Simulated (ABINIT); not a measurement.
# A GW chain in ABINIT: PbI2 (P-3m1), part 3 of 3

How does a plane-wave GW calculation on PbI2 (P-3m1) run from the first input to the gap?

ABINIT 10.8.3; PBE and many-body steps on it, plane waves. Known limits of the many-body steps: not at the basis limit; no spin-orbit coupling; coarse k mesh.

So far. Step 4 (Empty states on the mesh, 3×3×2 mesh, 352 bands): On this mesh the gap is 2.234 eV. Step 5 (Screening, 3×3×2 mesh, 320 bands, screening to 163.3 eV): Local fields lower ε∞ by 19 %. On a Γ-centred mesh this coarse the value itself is usually too large, while a short band sum pulls it down.

**6. Self-energy, 3×3×2 mesh, 320 bands, screening to 163.3 eV**

The self-energy is evaluated for the states that the input lists, and the levels follow from it, in one-shot runs by the linearised quasiparticle equation.

This step: G0W0 on PBE, plane waves, norm-conserving pseudopotentials.

The input, run.abi:

```
acell 3*1.0 Angstrom
rprim 
  4.554999999978 0.000000000005 0.000000000000
  -2.277499999993 3.944745714217 0.000000000000
  0.000000000000 0.000000000000 6.977000000000
ntypat 2
znucl 82 53
natom 3
typat 1 2 2
xred 
  0.000000000000 0.000000000000 0.000000000000
  0.333333333333 0.666666666667 0.265000000000
  0.666666666667 0.333333333333 0.735000000000
pp_dirpath "pseudos"
pseudos "Pb.upf, I.upf"
ecut 34
ngkpt 3 3 2
nshiftk 1
shiftk 0 0 0
kptopt 1
chksymbreak 0
istwfk *1
occopt 1
irdwfk 1
optdriver 4
nband 320
gwcalctyp 0
ecutsigx 34
symsigma 1
nkptgw 2
kptgw 
  0.0000000000 0.0000000000 0.5000000000
  0.0000000000 0.0000000000 0.0000000000
bdgw 
  34 39
  34 39
ecuteps 6
irdscr 1
ppmodel 1
indata_prefix "in"
outdata_prefix "out"
tmpdata_prefix "tmp"
```

Run with:

```console
> OMP_NUM_THREADS=1 mpirun -n 4 abinit run.abi > log
```

Numbers of over 12 decimals in the logs are rounded to 6 here.

Log:

```text
.Version 10.8.3 of ABINIT. v10.8.2 released Aug 2026.

 Symmetries : space group P-3 m 1 (#164); Bravais hP (primitive hexag.)
[... echo of the input left out ...]
== DATASET  1 ==================================================================
-   mpi_nproc: 4, omp_nthreads: 1 (-1 if OMP is not activated)

--- !DatasetInfo
iteration_state: {dtset: 1, }
dimensions: {natom: 3, nkpt: 6, mband: 320, nsppol: 1, nspinor: 1, nspden: 1, mpw: 8051, }
cutoff_energies: {ecut:  34.0, pawecutdg:  -1.0, }
electrons: {nelect:   7.20000000E+01, charge:   0.00000000E+00, occopt:   1.00000000E+00, tsmear:   1.00000000E-02, }

 SIGMA: Calculation of the GW corrections

 Based on a program developped by R.W. Godby, V. Olevano, G. Onida, and L. Reining.
 Incorporated in ABINIT by V. Olevano, G.-M. Rignanese, and M. Torrent.
.Using double precision arithmetic ; gwpc =  8

[... cell and pseudopotentials left out ...]
--------------------------------------------------------------------------------

 ==== K-mesh for the wavefunctions ====
 Number of points in the irreducible wedge :     6
[... list of points left out ...]
 Together with 12 symmetry operations and time-reversal symmetry
 yields    18 points in the full Brillouin Zone.

 ==== Q-mesh for screening function ====
 Number of points in the irreducible wedge :     6
[... list of points left out ...]
 Together with 12 symmetry operations and time-reversal symmetry
 yields    18 points in the full Brillouin Zone.

 vcoul_init : cutoff-mode = AUXILIARY_FUNCTION
 q-points for optical limit:   1
     1)      0.000010    0.000020    0.000030
 setmesh: FFT mesh size selected  =    40x   40x   72
          total number of points  =       115200

 Number of electrons calculated from density =   72.0000; Expected =   72.0000
 average of density, n =  0.085106
 r_s =    1.4103
 omega_plasma =   28.1407 [eV]

 === KS Band Gaps ===
  >>>> For spin  1
   Minimum direct gap =   2.2338 [eV], located at k-point      :   0.0000  0.0000  0.5000
   Fundamental gap    =   2.2338 [eV], Top of valence bands at :   0.0000  0.0000  0.5000
                                       Bottom of conduction at :   0.0000  0.0000  0.5000
 SIGMA fundamental parameters:
 PLASMON POLE MODEL  1
 number of plane-waves for SigmaX                 8051
 number of plane-waves for SigmaC and W            591
 number of plane-waves for wavefunctions          8051
 number of bands                                   320
 number of independent spin polarizations            1
 number of spinorial components                      1
 number of k-points in IBZ                           6
 number of q-points in IBZ                           6
 number of symmetry operations                      12
 number of k-points in BZ                           18
 number of q-points in BZ                           18
 number of frequencies for dSigma/dE                 9
 frequency step for dSigma/dE [eV]                0.25
 number of omega for Sigma on real axis              0
 max omega for Sigma on real axis  [eV]           0.00
 zcut for avoiding poles [eV]                     0.10

 EPSILON^-1 parameters (SCR file):
 dimension of the eps^-1 matrix on file            591
 dimension of the eps^-1 matrix used               591
 number of plane-waves for wavefunctions          8051
 number of bands                                   320
 number of q-points in IBZ                           6
 number of frequencies                               2
 number of real frequencies                          1
 number of imag frequencies                          1

 matrix elements of self-energy operator (all in [eV])

 Perturbative Calculation

--- !SelfEnergy_ee
iteration_state: {dtset: 1, }
kpoint     : [   0.000,    0.000,    0.500, ]
spin       : 1
KS_gap     :    2.234
QP_gap     :    3.105
Delta_QP_KS:    0.871
data: !SigmaeeData |
     Band     E0 <VxcDFT>   SigX SigC(E0)      Z dSigC/dE  Sig(E)    E-E0       E
       34   3.214 -13.619 -16.284   1.640   0.797  -0.255 -14.436  -0.817   2.397
       35   3.214 -13.619 -16.284   1.640   0.797  -0.255 -14.436  -0.817   2.397
       36   3.966 -13.941 -15.803   1.059   0.803  -0.246 -14.586  -0.645   3.321
       37   6.200  -9.978  -6.277  -3.426   0.824  -0.214  -9.751   0.227   6.426
       38   7.163 -10.948  -7.106  -3.430   0.818  -0.223 -10.612   0.336   7.499
       39   7.163 -10.948  -7.106  -3.430   0.818  -0.223 -10.612   0.336   7.499

--- !SelfEnergy_ee
iteration_state: {dtset: 1, }
kpoint     : [   0.000,    0.000,    0.000, ]
spin       : 1
KS_gap     :    3.192
QP_gap     :    4.199
Delta_QP_KS:    1.007
data: !SigmaeeData |
     Band     E0 <VxcDFT>   SigX SigC(E0)      Z dSigC/dE  Sig(E)    E-E0       E
       34   3.037 -13.446 -16.192   1.692   0.796  -0.257 -14.285  -0.839   2.198
       35   3.037 -13.446 -16.192   1.692   0.796  -0.257 -14.285  -0.839   2.198
       36   3.253 -13.539 -16.051   1.557   0.796  -0.256 -14.299  -0.760   2.493
       37   6.445 -10.167  -6.467  -3.400   0.821  -0.218  -9.921   0.247   6.692
       38   7.346 -11.220  -7.300  -3.480   0.816  -0.226 -10.861   0.359   7.706
       39   7.346 -11.220  -7.300  -3.480   0.816  -0.226 -10.861   0.359   7.706

== END DATASET(S) ==============================================================
================================================================================

 -outvars: echo values of variables after computation  --------
           etotal      0.0000000000E+00
            nband         320
             nkpt           6
          spgroup         164
 [... the other variables as echoed above ...]

 Calculation completed.
```

Wall time 98 s (4 MPI ranks of Arm Neoverse V1, shared host); peak memory 2.2 GiB.

This step gave:

```yaml
g0w0_gap_on_the_points_computed: 3.105 eV
starting_gap_on_the_mesh: 2.234 eV
k_of_the_valence_top: 0, 0, 0.5
k_of_the_conduction_bottom: 0, 0, 0.5
z_at_the_valence_top: 0.803
z_at_the_conduction_bottom: 0.824
least_direct_g0w0_gap_on_the_computed_points: 3.105 eV
```

The gap on the mesh goes from 2.23 eV to 3.10 eV, a correction of +0.87 eV.

Limits: finite bands, cutoff and mesh; no spin-orbit coupling; coarse k mesh. v1 is the top filled band, c1 the lowest empty one. The levels before and after the correction (eV, zero at the valence-band top of each column):

|  | conduction bottom | valence top |
| --- | --- | --- |
| Kohn-Sham | 2.23 | 0.00 |
| G0W0 | 3.10 | 0.00 |

|  | level | energy (eV) |
| --- | --- | --- |
| Kohn-Sham | (0 0 0.5) v3-v2 | -0.752 |
| Kohn-Sham | (0 0 0.5) v1 | 0.000 |
| Kohn-Sham | (0 0 0.5) c1 | 2.234 |
| Kohn-Sham | (0 0 0.5) c2-c3 | 3.197 |
| G0W0 | (0 0 0.5) v3-v2 | -0.924 |
| G0W0 | (0 0 0.5) v1 | 0.000 |
| G0W0 | (0 0 0.5) c1 | 3.105 |
| G0W0 | (0 0 0.5) c2-c3 | 4.178 |

**7. Where the time went**

Times are wall times on 4 MPI ranks of Arm Neoverse V1, shared host, good to a factor of about two.

| step | time | share | memory (GiB) |
| --- | --- | --- | --- |
| ground state | 51 s | 6 % | 0.43 |
| bands along the symmetry lines | 73 s | 8 % | 0.51 |
| empty states on the mesh | 6.2 min | 42 % | 0.6 |
| screening | 5 min | 34 % | 2.2 |
| self-energy | 98 s | 11 % | 2.2 |

**8. Results**

```
PBE gap              : 2.23 eV, direct
G0W0 gap on the mesh : 3.10 eV
GW settings          : 3×3×2 mesh, 320 bands, screening to 163.3 eV, Godby-Needs plasmon pole
known limits         : not at the basis limit; no spin-orbit coupling; coarse k mesh
```

In words: G0W0 moves the gap on the mesh from 2.23 eV to 3.10 eV (+0.87 eV), with Z of 0.80 and 0.82 at the edges. Local fields lower the RPA ε∞ on this mesh from 7.56 to 6.09; a Γ-centred mesh this coarse tends to raise both, most where the direct gap is narrow, while a short band sum lowers them. Only 2 of the mesh's irreducible points were corrected, so a valley elsewhere could overtake. Bands and cutoff are finite, so the gap is not at the basis limit. The miss can reach some tenths of an eV and take either sign; the mesh is an error of its own. In the G0W0 run levels were corrected at 2 k points alone, so a gap called «on the mesh» is the least over those, and an edge elsewhere would be missed. The 3×3×2 mesh is coarse for this cell, which bears on the long-range parts of exchange and screening. Where an edge is built on 6p states of lead, bismuth or thallium, scalar-relativistic gaps usually stand too wide, by a few tenths to over one eV. The many-body steps are scalar-relativistic: spin-orbit coupling is not in them.

[Paths, hosts, dates, memory and timing lines, banners, echoed tables and standing remarks are left out of the program output.]

[Logs are printed without paths, hosts, clocks, repeated set-up lines and the standing remarks that a program may print on its own settings, such as how far it seeks lower states.]

[Runs of the session that timed out or met a known fault of the program may be left out.]

[Hosts, paths, dates, database ids (printed as entryN), source tags and the programs' standing remarks are cut or masked in the printed files.]

[G0W0 gaps are taken among the corrected bands and points alone; a level outside them can change the order at an edge.]

[Where the unnamed code stands beside ABINIT at settings called matched, ABINIT's density can come from a denser mesh and the files from another edition; pairs whose starting gaps differed by over 0.03 eV were left out, so agreement reads better than it is.]
